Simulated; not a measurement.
# Fe_Al in AlN (F-43m), charge +1

Aim: the structure, spin and electronic states of Fe_Al in AlN (F-43m) with charge +1. The model is a cell of 54 host atoms with 1 Al taken out and 1 Fe put in.

Calculated with an electronic-structure code; plane-wave PAW DFT, r2SCAN; relaxation and single points of a defect supercell at fixed charge in a uniform background.

### 1. Set-up

The cell holds 54 atoms: 26 Al, 27 N and 1 Fe. Its edges and angles: a = 9.269 Å, b = 9.269 Å, c = 9.269 Å, α = 60.0°, β = 60.0°, γ = 60.0°. It derives from AlN (space group F-43m). Nearest the centre at fractional (0.333, 0.667, 0.667): Fe35 at 0.00 Å, N34 at 1.89 Å, N30 at 1.89 Å, N18 at 1.89 Å, N36 at 1.89 Å, Al23 at 3.09 Å, Al31 at 3.09 Å, Al5 at 3.09 Å. The cell carries charge +1.

As a file:

```xyz
54
Lattice="0.0000 6.5542 6.5542 6.5542 0.0000 6.5542 6.5542 6.5542 0.0000" Properties=species:S:1:pos:R:3 pbc="T T T"
Al    0.0000    0.0000    0.0000
N     1.0924    1.0924    1.0924
Al    2.1847    2.1847    0.0000
N     3.2771    3.2771    1.0924
Al    4.3695    4.3695    0.0000
N     5.4618    5.4618    1.0924
Al    2.1847    0.0000    2.1847
N     3.2771    1.0924    3.2771
Al    4.3695    2.1847    2.1847
N     5.4618    3.2771    3.2771
Al    6.5542    4.3695    2.1847
N     7.6466    5.4618    3.2771
Al    4.3695    0.0000    4.3695
N     5.4618    1.0924    5.4618
Al    6.5542    2.1847    4.3695
N     7.6466    3.2771    5.4618
Al    8.7389    4.3695    4.3695
N     9.8313    5.4618    5.4618
Al    0.0000    2.1847    2.1847
N     1.0924    3.2771    3.2771
Al    2.1847    4.3695    2.1847
N     3.2771    5.4618    3.2771
Al    4.3695    6.5542    2.1847
N     5.4618    7.6466    3.2771
Al    2.1847    2.1847    4.3695
N     3.2771    3.2771    5.4618
Al    4.3695    4.3695    4.3695
N     5.4618    5.4618    5.4618
Al    6.5542    6.5542    4.3695
N     7.6466    7.6466    5.4618
Al    4.3695    2.1847    6.5542
N     5.4618    3.2771    7.6466
Al    6.5542    4.3695    6.5542
N     7.6466    5.4618    7.6466
Fe    8.7389    6.5542    6.5542
N     9.8313    7.6466    7.6466
Al    0.0000    4.3695    4.3695
N     1.0924    5.4618    5.4618
Al    2.1847    6.5542    4.3695
N     3.2771    7.6466    5.4618
Al    4.3695    8.7389    4.3695
N     5.4618    9.8313    5.4618
Al    2.1847    4.3695    6.5542
N     3.2771    5.4618    7.6466
Al    4.3695    6.5542    6.5542
N     5.4618    7.6466    7.6466
Al    6.5542    8.7389    6.5542
N     7.6466    9.8313    7.6466
Al    4.3695    4.3695    8.7389
N     5.4618    5.4618    9.8313
Al    6.5542    6.5542    8.7389
N     7.6466    7.6466    9.8313
Al    8.7389    8.7389    8.7389
N     9.8313    9.8313    9.8313
```

Screening for the image-charge correction: ε∞ = 4.64, ε0 = 8.51, computed on the host (DFPT, PBEsol, on the r2SCAN cell), and a cell off the functional's own equilibrium shifts the ionic part.

The cell's shortest repeat is 9.3 Å.

Spin is on, and the cell's moment is fixed at 2 μB.

### 2. Geometry, r2SCAN

Each atom starts 0.05 Å or so off its site in a random direction: a symmetric start keeps its symmetry, and would miss off-centre moves and Jahn–Teller distortions. Forces are taken at one point at (¼, ¼, ¼). The cell holds 1 electron fewer than the neutral one, with a uniform background that keeps it neutral on the whole. The moment is locked at 2 μB to get this spin state; other moments, where tried, are runs of their own.

The input, qp1_M2.relax/input.yaml:

```yaml
crystal:
  lattice:
    - [0.0, 6.55418986, 6.55418986]
    - [6.55418986, 0.0, 6.55418986]
    - [6.55418986, 6.55418986, 0.0]
  atoms:
    - { symbol: Al, position: [0.0, 0.0, 0.0] }
    - { symbol: "N", position: [0.08333333, 0.08333333, 0.08333333] }
    - { symbol: Al, position: [0.0, 0.0, 0.33333333] }
    - { symbol: "N", position: [0.08333333, 0.08333333, 0.41666667] }
    - { symbol: Al, position: [0.0, 0.0, 0.66666667] }
    - { symbol: "N", position: [0.08333333, 0.08333333, 0.75] }
    - { symbol: Al, position: [0.0, 0.33333333, 0.0] }
    - { symbol: "N", position: [0.08333333, 0.41666667, 0.08333333] }
    - { symbol: Al, position: [0.0, 0.33333333, 0.33333333] }
    - { symbol: "N", position: [0.08333333, 0.41666667, 0.41666667] }
    - { symbol: Al, position: [0.0, 0.33333333, 0.66666667] }
    - { symbol: "N", position: [0.08333333, 0.41666667, 0.75] }
    - { symbol: Al, position: [0.0, 0.66666667, 0.0] }
    - { symbol: "N", position: [0.08333333, 0.75, 0.08333333] }
    - { symbol: Al, position: [0.0, 0.66666667, 0.33333333] }
    - { symbol: "N", position: [0.08333333, 0.75, 0.41666667] }
    - { symbol: Al, position: [0.0, 0.66666667, 0.66666667] }
    - { symbol: "N", position: [0.08333333, 0.75, 0.75] }
    - { symbol: Al, position: [0.33333333, 0.0, 0.0] }
    - { symbol: "N", position: [0.41666667, 0.08333333, 0.08333333] }
    - { symbol: Al, position: [0.33333333, 0.0, 0.33333333] }
    - { symbol: "N", position: [0.41666667, 0.08333333, 0.41666667] }
    - { symbol: Al, position: [0.33333333, 0.0, 0.66666667] }
    - { symbol: "N", position: [0.41666667, 0.08333333, 0.75] }
    - { symbol: Al, position: [0.33333333, 0.33333333, 0.0] }
    - { symbol: "N", position: [0.41666667, 0.41666667, 0.08333333] }
    - { symbol: Al, position: [0.33333333, 0.33333333, 0.33333333] }
    - { symbol: "N", position: [0.41666667, 0.41666667, 0.41666667] }
    - { symbol: Al, position: [0.33333333, 0.33333333, 0.66666667] }
    - { symbol: "N", position: [0.41666667, 0.41666667, 0.75] }
    - { symbol: Al, position: [0.33333333, 0.66666667, 0.0] }
    - { symbol: "N", position: [0.41666667, 0.75, 0.08333333] }
    - { symbol: Al, position: [0.33333333, 0.66666667, 0.33333333] }
    - { symbol: "N", position: [0.41666667, 0.75, 0.41666667] }
    - { symbol: Fe, position: [0.33333333, 0.66666667, 0.66666667], spin: 2.0 }
    - { symbol: "N", position: [0.41666667, 0.75, 0.75] }
    - { symbol: Al, position: [0.66666667, 0.0, 0.0] }
    - { symbol: "N", position: [0.75, 0.08333333, 0.08333333] }
    - { symbol: Al, position: [0.66666667, 0.0, 0.33333333] }
    - { symbol: "N", position: [0.75, 0.08333333, 0.41666667] }
    - { symbol: Al, position: [0.66666667, 0.0, 0.66666667] }
    - { symbol: "N", position: [0.75, 0.08333333, 0.75] }
    - { symbol: Al, position: [0.66666667, 0.33333333, 0.0] }
    - { symbol: "N", position: [0.75, 0.41666667, 0.08333333] }
    - { symbol: Al, position: [0.66666667, 0.33333333, 0.33333333] }
    - { symbol: "N", position: [0.75, 0.41666667, 0.41666667] }
    - { symbol: Al, position: [0.66666667, 0.33333333, 0.66666667] }
    - { symbol: "N", position: [0.75, 0.41666667, 0.75] }
    - { symbol: Al, position: [0.66666667, 0.66666667, 0.0] }
    - { symbol: "N", position: [0.75, 0.75, 0.08333333] }
    - { symbol: Al, position: [0.66666667, 0.66666667, 0.33333333] }
    - { symbol: "N", position: [0.75, 0.75, 0.41666667] }
    - { symbol: Al, position: [0.66666667, 0.66666667, 0.66666667] }
    - { symbol: "N", position: [0.75, 0.75, 0.75] }
  host:
    repeats: [3, 3, 3]
    atoms:
      - { symbol: Al, position: [0.0, 0.0, 0.0] }
      - { symbol: "N", position: [0.25, 0.25, 0.25] }
total_charge: 1
basis:
  ecutwfc: 500
  xc_grid: 2
hamiltonian:
  xc: r2scan
  pseudopotentials: { kind: paw, paw: { folder: soft_1 } }
kpoints:
  mp_grid: { grid: [1, 1, 1], shift: [0.25, 0.25, 0.25] }
magnetization:
  spin_polarized: true
  initial_magnetization: 2
  spin_locking: { lock_magnetization: hard }
scf:
  occupations: { method: fixed }
  max_iter: 100
output:
  forces: true
  charged_corrections:
    epsilon: 4.64
    static_epsilon: 8.51
    defect_position: [0.333333, 0.666667, 0.666667]
relax:
  f_tol: 0.02
  max_steps: 80
  random_displacement: { amplitude: 0.05, seed: 7963 }
checkpoint:
  write: "../qp1_M2.relax.run"
  compress: false
  write_wavefunctions: true
  write_every: 100000
```

The run is started by

```bash
dft run input.yaml --threads 4 --pin off --max-ram 7536MiB --backend cpu --events-out ev --progress --plain --runs-dir out
```

Numbers of over 12 decimals in the logs are rounded to 6 here.

Output:

```text
[... repeated set-up lines and file paths are left out, and long positions are rounded to six places ...]
Warning: This run holds its total moment fixed (magnetization.spin_locking.lock_magnetization: hard) and mixes its density by anderson or broyden (scf.mixing.algorithm, typed or taken by auto). [...]
Engine: dft, aarch64-unknown-linux-gnu
Pseudopotentials: kind: paw
Pseudopotential: Al, paw, valence charge 3, recommended cutoff 500 eV (meta_gga), soft_1/Al.paw
Pseudopotential: N, paw, valence charge 5, recommended cutoff 500 eV (meta_gga), soft_1/N.paw
Pseudopotential: Fe, paw, valence charge 16, recommended cutoff 500 eV (meta_gga), soft_1/Fe.paw
Functional definition: r2SCAN
  parameter k0 = 0.174
  parameter k1 = 0.065
  parameter a1 = 4.9479
  exchange = r2scan_x(k0 = k0, k1 = k1, a1 = a1)
  correlation = r2scan_c
Crystal: 54 atoms, lattice volume = 563.102 Å³
Basis set: ecut = 500 eV, 14331 PW (Γ), exchange–correlation on 144×144×144 points (8 copies of the dense FFT grid, shifted against one another)
Bands: 169, of which v1, the nominal top of the filled ones, is band 114 counted from 1 (113 counted from 0)
Symmetry: 1 space group operations
k-points: 1
Non-local potential: Al, projectors of the file, l = 0: 2, l = 1: 2, l = 2: 1
Non-local potential: N, projectors of the file, l = 0: 2, l = 1: 2, l = 2: 1
Non-local potential: Fe, projectors of the file, l = 0: 3, l = 1: 2, l = 2: 3, l = 3: 1
PAW form: soft (Blöchl's): semilocal exchange-correlation on the pseudo side does not see the compensation charge
PAW frozen core: Al, regenerated for the run's functional (the file was generated under x = pbe(κ = 0.804, μ = 0.219515), c = pbe(β = 0.066725))
PAW frozen core: N, regenerated for the run's functional (the file was generated under x = pbe(κ = 0.804, μ = 0.219515), c = pbe(β = 0.066725))
PAW frozen core: Fe, regenerated for the run's functional (the file was generated under x = pbe(κ = 0.804, μ = 0.219515), c = pbe(β = 0.066725))
PAW one-centre angular grid: Al, 302 points (default); XC on 160 Gauss nodes
PAW one-centre angular grid: N, 302 points (default); XC on 160 Gauss nodes
PAW one-centre angular grid: Fe, 590 points (default); XC on 160 Gauss nodes
Initial density: superposition of atomic densities (chi_scale 0.1, normalization cell, long waves kept (reshape's long-wave potential 0.23 eV rms))
Starting moments: Σ|m| = 2 μB on 1 of 54 sites
Initial wavefunctions: pseudopotential atomic-orbital guess
Functional: x = r2scan, c = r2scan; τ floored in thin density (d = 2e-4 eV/Å³)
SCF iter   1: F=—  HF=-29047.831954 eV  |F-HF|=—  |Δ(HF+E_count)|=         —  Δρ=9.76e-2 (↑7.75e-2 ↓9.76e-2)  dr2=2.11e2  dr2_τ=3.46e0  dr2_m=1.72e0  M=2.000 μB ∫|m|=2.390 μB  β_m=1.20  ethr=3.10e-3  ⟨swp⟩=4.0  Hψ=1078  notcnv=0  defer=104
preconditioner: auto → Resta (q_TF=auto, 2.347 Å⁻¹)  ε∞=3.5  [insulator: Δε(μ)=0.067 eV  Ē_g=14.711 eV  n_scr=112 (ndim 8)  ℏωp=23.2 eV  f_vac=0.000  ε∞_Penn≈3.5]
spin=Collinear: Resta preconditioning applied to the charge; magnetization (m = ρ↑ − ρ↓) channel mixes plain (no charge-response kernel on spin).
SCF iter   2: F=—  HF=-29024.192329 eV  |F-HF|=—  |Δ(HF+E_count)|=    2.36e1  Δρ=7.88e-2 (↑5.53e-2 ↓7.88e-2)  dr2=1.08e2  dr2_τ=6.50e-1  dr2_m=1.58e0  M=2.000 μB ∫|m|=2.513 μB  β_m=1.20  ethr=3.10e-3  ⟨swp⟩=4.5  Hψ=622  notcnv=0  defer=102  κ⁻¹=1.0e0(r=1)
SCF iter   3: F=—  HF=-29013.776277 eV  |F-HF|=—  |Δ(HF+E_count)|=    1.04e1  Δρ=2.96e-2 (↑2.96e-2 ↓2.94e-2)  dr2=2.12e1  dr2_τ=1.69e-1  dr2_m=2.75e-1  M=2.000 μB ∫|m|=2.490 μB  β_m=1.20  ethr=3.10e-3  ⟨swp⟩=3.5  Hψ=598  notcnv=0  defer=105  κ⁻¹=4.2e-2(r=2)
SCF iter   4: F=—  HF=-29011.782884 eV  |F-HF|=—  |Δ(HF+E_count)|=    1.99e0  Δρ=2.08e-2 (↑1.65e-2 ↓2.08e-2)  dr2=4.51e0  dr2_τ=5.22e-2  dr2_m=3.14e-1  M=2.000 μB ∫|m|=2.669 μB  β_m=1.20  ethr=3.10e-3  ⟨swp⟩=2.0  Hψ=588  notcnv=0  defer=104  κ⁻¹=6.6e-3(r=3)
SCF iter   5: F=—  HF=-29012.894504 eV  |F-HF|=—  |Δ(HF+E_count)|=    1.11e0  Δρ=1.18e-2 (↑1.12e-2 ↓1.18e-2)  dr2=1.52e0  dr2_τ=2.07e-2  dr2_m=1.94e-2  M=2.000 μB ∫|m|=2.541 μB  β_m=1.20  ethr=1.98e-3  ⟨swp⟩=2.0  Hψ=588  notcnv=0  defer=104  κ⁻¹=1.4e-3(r=4)
SCF iter   6: F=—  HF=-29013.086916 eV  |F-HF|=—  |Δ(HF+E_count)|=   1.92e-1  Δρ=5.09e-3 (↑4.36e-3 ↓5.09e-3)  dr2=2.64e-1  dr2_τ=4.66e-3  dr2_m=8.57e-3  M=2.000 μB ∫|m|=2.521 μB  β_m=1.20  ethr=6.66e-4  ⟨swp⟩=2.0  Hψ=460  notcnv=0  defer=104  κ⁻¹=5.6e-4(r=5)
SCF iter   7: F=—  HF=-29013.135891 eV  |F-HF|=—  |Δ(HF+E_count)|=   4.90e-2  Δρ=1.89e-3 (↑1.57e-3 ↓1.89e-3)  dr2=4.02e-2  dr2_τ=5.63e-4  dr2_m=8.63e-4  M=2.000 μB ∫|m|=2.530 μB  β_m=1.20  ethr=1.16e-4  ⟨swp⟩=2.0  Hψ=244  notcnv=0  defer=106  κ⁻¹=5.2e-5(r=6)
SCF iter   8: F=—  HF=-29013.144880 eV  |F-HF|=—  |Δ(HF+E_count)|=   8.99e-3  Δρ=1.07e-3 (↑9.09e-4 ↓1.07e-3)  dr2=9.92e-3  dr2_τ=1.85e-4  dr2_m=1.88e-4  M=2.000 μB ∫|m|=2.543 μB  β_m=1.20  ethr=1.76e-5  ⟨swp⟩=3.0  Hψ=472  notcnv=0  defer=106  κ⁻¹=9.5e-6(r=7)
SCF iter   9: F=—  HF=-29013.150220 eV  |F-HF|=—  |Δ(HF+E_count)|=   5.34e-3  Δρ=5.48e-4 (↑4.07e-4 ↓5.48e-4)  dr2=1.71e-3  dr2_τ=3.28e-5  dr2_m=1.12e-4  M=2.000 μB ∫|m|=2.558 μB  β_m=1.20  ethr=4.35e-6  ⟨swp⟩=2.5  Hψ=519  notcnv=0  defer=106  κ⁻¹=8.5e-7(r=8)
[...]
relax step   8: F+E_penalty+E_count = -29014.69360749 eV  Δ(F+E_penalty+E_count) = -1.371e-6 eV  max|allowed force component| = 1.824e-2 eV/Å  Δτ_max = 0.0000 Å  (5 SCF iters, accepted)
NSCF: frozen V_eff on 1 k-points
the band table was solved once a step of the walk had ended and its energy, with any forces and stress, was formed, with the checks that follow a solve (1906 applications of the Hamiltonian). They found nothing against the state; [...]
iter 1 solved again at ethr=1.63e-11 eV; its pass at ethr=3.10e-3 eV (dr2=3.73e-8 eV) is discarded
SCF iter   1: F=—  HF=-29014.693607 eV  |F-HF|=—  |Δ(HF+E_count)|=         —  Δρ=2.60e-6 (↑2.16e-6 ↓2.60e-6)  dr2=3.71e-8  dr2_τ=8.52e-10  dr2_m=1.28e-9  M=2.000 μB ∫|m|=2.629 μB  β_m=1.20  ethr=1.63e-11  ⟨swp⟩=1.0  Hψ=944  notcnv=0
SCF iter   2: F=-29014.693608 eV  HF=-29014.693607 eV  |F-HF|=5.71e-8  |Δ(HF+E_count)|=   3.11e-8  Δρ=2.12e-6 (↑1.74e-6 ↓2.12e-6)  dr2=2.39e-8  dr2_τ=4.75e-10  dr2_m=9.94e-10  M=2.000 μB ∫|m|=2.629 μB  ethr=1.63e-11  ⟨swp⟩=3.0  Hψ=802  notcnv=0
SCF 9 converged in 2 iterations: F = -29014.693608 eV  dr2 = 2.39e-8
NSCF: frozen V_eff on 1 k-points
the band table was solved once a step of the walk had ended and its energy, with any forces and stress, was formed, with the checks that follow a solve (1324 applications of the Hamiltonian). They found nothing against the state; [...]
SCF converged after 2 iterations
Stability not checked: this state was not tested for a lower state beside it, because the mixer in use, unlike msr1, does not test its closes by its own steps (another_mixer; see scf.mixing.algorithm and scf.lower_state_search)
Magnetization: 2.0000 μB (115.0000 up, 113.0000 down)
Absolute magnetization: 2.6679 μB (∫|ρ↑−ρ↓|, with the PAW one-centre terms)
Spin contamination: 0.3769 ħ² per cell (⟨S²⟩ above its minimum at these occupations)
Per-site moments (μB) at R_I (Å): [(-6.020637225442171e-6, 0.778973), (-2.247904574748649e-5, 0.777220), (4.1343948007378884e-5, 0.778052), [... 51 left out ...]
Free energy (F): -29014.693608 eV
Harris-Foulkes:  -29014.693607 eV  (|F-HF|=5.71e-8)
Internal energy: -29014.693608 eV  (E = F + TS)
E sigma→0 (E₀):  -29014.693608 eV
Fermi energy:    7.991851 (↑ 7.913717, ↓ 7.991851) eV
--- Per-component energies (eV) ---
  E_band       = -84.645154
  E_kinetic    = 4545.667475
  E_local      = -9864.177846  (includes V_loc(G=0)·N_el)
  E_nonlocal   = 1454.940008
  E_hartree    = 3943.715945
  E_xc         = -2655.898343
  E_vxc        = -3287.002940  (∫ρ·V_xc dr)
  E_paw        = -17248.714237  (= ΣΔE_a)
  E_vpaw       = -999.899701  (= ΣTr[D̂ρ^β])
  E_aug_tail   = -0.001271  (compensation charges beyond the density's cutoff)
  E_vtau       = 178.399509  (kinetic-family band-sum trace: ∫τ·v_τ [+ j·A + Jᵃ·Aᵃ] dr)
  E_ewald      = -9187.574804
  E_core_change = -2.650534  (= ΣΔE_core)
  E_smearing   = -0.000000  (= −TS)
  E_closure    = 0.000000  (closes the sum)
  E_deformation_potential = 17.331051  (in the stress; not in F)
  Σ components = -29014.693608   (vs F -29014.693608, Δ=0.00e0)
--- Forces (eV/Å), atoms counted from 1 ---
  atom   1  Al    -0.00096946    -0.00334270    -0.00507593
  atom   2  N     -0.00182101     0.00324362    -0.00099728
  [... 2 atoms left out ...]
  atom   5  Al    -0.00216800    -0.00032538    -0.00197148
  [... 7 atoms left out ...]
  atom  13  Al    -0.00226907     0.00298507     0.00263912
  [... 4 atoms left out ...]
  atom  18  N      0.00898362     0.00661155     0.00658940
  [... 4 atoms left out ...]
  atom  23  Al    -0.00753905    -0.00356299    -0.00940018
  [... 6 atoms left out ...]
  atom  30  N     -0.00176618    -0.00121455    -0.00012904
  atom  31  Al    -0.01707844    -0.00933438     0.00094434
  [... 2 atoms left out ...]
  atom  34  N     -0.00355924    -0.00673977    -0.00538799
  atom  35  Fe     0.00370821     0.00706501     0.00007053
  atom  36  N      0.01813510     0.00289396    -0.00878809
  [... 16 atoms left out ...]
  atom  53  Al    -0.00416888    -0.00621306    -0.00316416
  [... 1 atom left out ...]
  max |Σ_I F_I| component: 1.27e-2 eV/Å
--- Charged-cell corrections in eV (Makov–Payne, q = +1.000 e, ε = 8.510) ---
  F (periodic)     = -29014.693608  (uncorrected; the corrections below are reported, never added to it)
  E_corr1          = +0.295917  (monopole, q²α_M/2εL)
  F Makov-Payne    = -29014.397691  (F + E_corr1; no measured alignment; for a localised charge, not one spread in a band: unchecked)
  no potential alignment in this run, which stands beside a crystal: run the host's input off dft write-host-input, and read the two finished runs by dft place-levels (neither reads a slab, a wire or a sheet, whose cell leaves a vacuum)
--- Band table (eV) ---
  k-point 0 ↑: bands = ["-84.3283", "-49.9110", "-48.6033", "-48.5699", [... 161 left out ...] "18.0530", "18.1027", "18.1130", "18.3507"]
  k-point 0 ↓: bands = ["-81.6490", "-46.5867", "-46.5793", "-46.0220", [... 161 left out ...] "18.1017", "18.1254", "18.1471", "18.4114"]
--- Relaxed structure (8 steps of the walk, 8 accepted, 0 SCFs on fresh bases) ---
  F+E_penalty+E_count = -29014.69360749 eV   max|allowed force component| = 1.824e-2 eV/Å
  atoms:
    - { symbol: Al, position: [-0.000439, 0.001267, -0.000303] }
    - { symbol: N, position: [0.083318, 0.084429, 0.082958] }
    [... 2 atoms left out ...]
    - { symbol: Al, position: [0.000207, 0.004302, 0.664223] }
    [... 7 atoms left out ...]
    - { symbol: Al, position: [0.000534, 0.665321, 0.003476] }
    [... 4 atoms left out ...]
    - { symbol: N, position: [0.086227, 0.747704, 0.746985] }
    [... 4 atoms left out ...]
    - { symbol: Al, position: [0.332435, 0.003110, 0.665703] }
    [... 6 atoms left out ...]
    - { symbol: N, position: [0.413327, 0.420832, 0.747165] }
    - { symbol: Al, position: [0.333116, 0.667551, 0.000583] }
    [... 2 atoms left out ...]
    - { symbol: N, position: [0.414478, 0.749057, 0.420553] }
    - { symbol: Fe, position: [0.332528, 0.667162, 0.664980] }
    - { symbol: N, position: [0.418510, 0.752640, 0.748834] }
    [... 16 atoms left out ...]
    - { symbol: Al, position: [0.668772, 0.666742, 0.665715] }
    [... 1 atom left out ...]
```

Run time: 2.9 min. Hardware: 4 threads of Arm Neoverse V2, shared host; peak memory 1.8 GiB; 12 min of CPU time.

Relaxation path:

| step | energy less that of the first step (eV) | largest force component (eV/Å) |
| --- | --- | --- |
| 1 | 0.0000 | 2.0359 |
| 2 | -1.0251 | 1.1763 |
| 3 | -1.1231 | 1.4322 |
| 4 | -1.5021 | 0.2735 |
| 5 | -1.5143 | 0.1552 |
| 6 | -1.5171 | 0.0691 |
| 7 | -1.5179 | 0.0177 |
| 8 | -1.5179 | 0.0182 |

The atoms that moved most (Å, from the sites as typed, ahead of the random displacement, the mean shift of all atoms taken out):

| atom | dx | dy | dz | length |
| --- | --- | --- | --- | --- |
| Al17 | -0.035 | -0.023 | -0.023 | 0.048 |
| Al29 | -0.022 | -0.034 | -0.022 | 0.046 |
| Al21 | 0.037 | -0.014 | 0.012 | 0.041 |
| Al33 | -0.018 | -0.019 | -0.031 | 0.040 |
| Al51 | -0.013 | 0.037 | 0.011 | 0.040 |
| N18 | -0.037 | 0.004 | -0.001 | 0.038 |
| N30 | 0.006 | -0.036 | 0.001 | 0.036 |
| Al25 | 0.032 | 0.012 | -0.010 | 0.035 |

The largest force component ends at 0.0182 eV/Å, within the tolerance of 0.02 eV/Å. The energy fell by 1.52 eV, counted from the randomly displaced start.

Neighbours of Fe35 at the end:

| atom | distance (Å) |
| --- | --- |
| N34 | 1.850 |
| N18 | 1.864 |
| N30 | 1.864 |
| N36 | 1.932 |
| Al33 | 3.100 |
| Al5 | 3.103 |
| Al51 | 3.104 |
| Al47 | 3.105 |
| Al21 | 3.105 |
| Al13 | 3.108 |
| Al25 | 3.108 |
| Al29 | 3.109 |
| Al17 | 3.109 |
| Al31 | 3.115 |
| Al23 | 3.117 |
| Al53 | 3.118 |

(Continued in part 2 of 2.)

[Logs are printed without paths, hosts, clocks, repeated set-up lines and the standing remarks that a program may print on its own settings, such as how far it seeks lower states.]

[Hosts, paths, dates, database ids (printed as entryN), source tags and the programs' standing remarks are cut or masked in the printed files.]

[A defect's name tells the site on which it was built; relaxed atoms can leave that site.]

[For some hosts the program warned that the k-mesh of the response run may be too coarse for force constants and the static dielectric constant; such warnings are not shown here.]
